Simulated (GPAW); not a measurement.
**Optical response of K2S**

Wanted: where K2S starts to absorb, how strongly, and its refractive index.

Program: GPAW 26.7.0. Level of theory: DFT, PBE, plane-wave PAW (GPAW data sets), scalar-relativistic, RPA, optical limit. Results are calculated unless marked as measured.

**1. The starting structure**

The structure is cubic, space group Fm-3m (No. 225). Conventional cell: a = 7.391 Å, b = 7.391 Å, c = 7.391 Å, α = 90.00°, β = 90.00°, γ = 90.00°. Nearest to K lie 4 S at 3.20 Å. S has 8 K at 3.20 Å nearest. Farther neighbours and most contacts between anions are not listed.

Structure file:

```cif
data_structure
_symmetry_space_group_name_H-M 'P 1'
_symmetry_Int_Tables_number 1
_cell_length_a 5.2262
_cell_length_b 5.2262
_cell_length_c 5.2262
_cell_angle_alpha 60.000
_cell_angle_beta 60.000
_cell_angle_gamma 60.000
_cell_volume 100.94
loop_
_atom_site_label
_atom_site_type_symbol
_atom_site_fract_x
_atom_site_fract_y
_atom_site_fract_z
_atom_site_occupancy
K1 K 0.75000 0.75000 0.75000 1
K2 K 0.25000 0.25000 0.25000 1
S3 S 0.00000 0.00000 0.00000 1
```

**2. Dielectric function, RPA**

Local fields let the induced charge screen the field inside the cell, which as a rule lowers ε, most along directions where the density is uneven.

The input, df.py:

```python
from gpaw.response.df import DielectricFunction

df = DielectricFunction('full.gpw', frequencies={'type': 'nonlinear', 'domega0': 0.03, 'omega2': 8},
                        ecut=50,
                        eta=0.15,
                        nbands=58,
                        txt='df.txt')
for direction in ['x']:
    df.get_dielectric_function(xc='RPA', direction=direction, filename=f'df_{direction}.csv')
```

Run with:

```
$ OMP_NUM_THREADS=1 python df.py
```

What does the calculation give for the electronic dielectric constant ε∞, mean over x, y and z (RPA); and main peak of Im epsilon, first axis?

At this level (PBE, RPA) K2S has ε∞ = 2.83 and n = 1.69 at 1550 nm, and Im ε peaks at 5.6 eV. Local fields change the static value along x from 3.50 to 2.83 (-19 %). Distinct maxima of Im ε, read by a parabola through the highest points, lie at 4.29 eV (2.4), 5.60 eV (2.8), 8.64 eV (2.6) and 8.96 eV (2.6).

```
electronic dielectric constant ε∞, mean over x, y and z (by symmetry where fewer were run) (RPA) : 2.83
main peak of Im epsilon, first axis                                                              : 5.60 eV
centre of weight of the strongest loss peak in the window, first axis                            : 10.2 eV
```

Excitons and phonon-assisted transitions are missing; PBE gaps are as a rule too small, which pulls the onset down and ε∞ up. The sum runs over mesh points, so small or evenly spaced maxima can still be ripples of the mesh.

Measured cost of this study's runs, whether or not they are used above (GPAW, PBE, K2S, 3 atoms, cutoff 500 eV), all on 1 thread of Arm Neoverse V1, shared host:

| run | k-mesh | local-field cutoff | wall time |
| --- | --- | --- | --- |
| SCF | 5×5×5 | – | 9.2 s |
| states at fixed density | 7×7×7 | – | 88 s |
| dielectric function | 7×7×7 | 50 eV | 16 s |

Each time is that of one step. Some steps read the files of earlier runs, which need not all be listed here.

[Machine, clock and banner lines and Python warnings are left out of the logs.]

[Logs are printed without paths, hosts, clocks, repeated set-up lines and the standing remarks that a program may print on its own settings, such as how far it seeks lower states.]

[Hosts, paths, dates, database ids (printed as entryN), source tags and the programs' standing remarks are cut or masked in the printed files.]
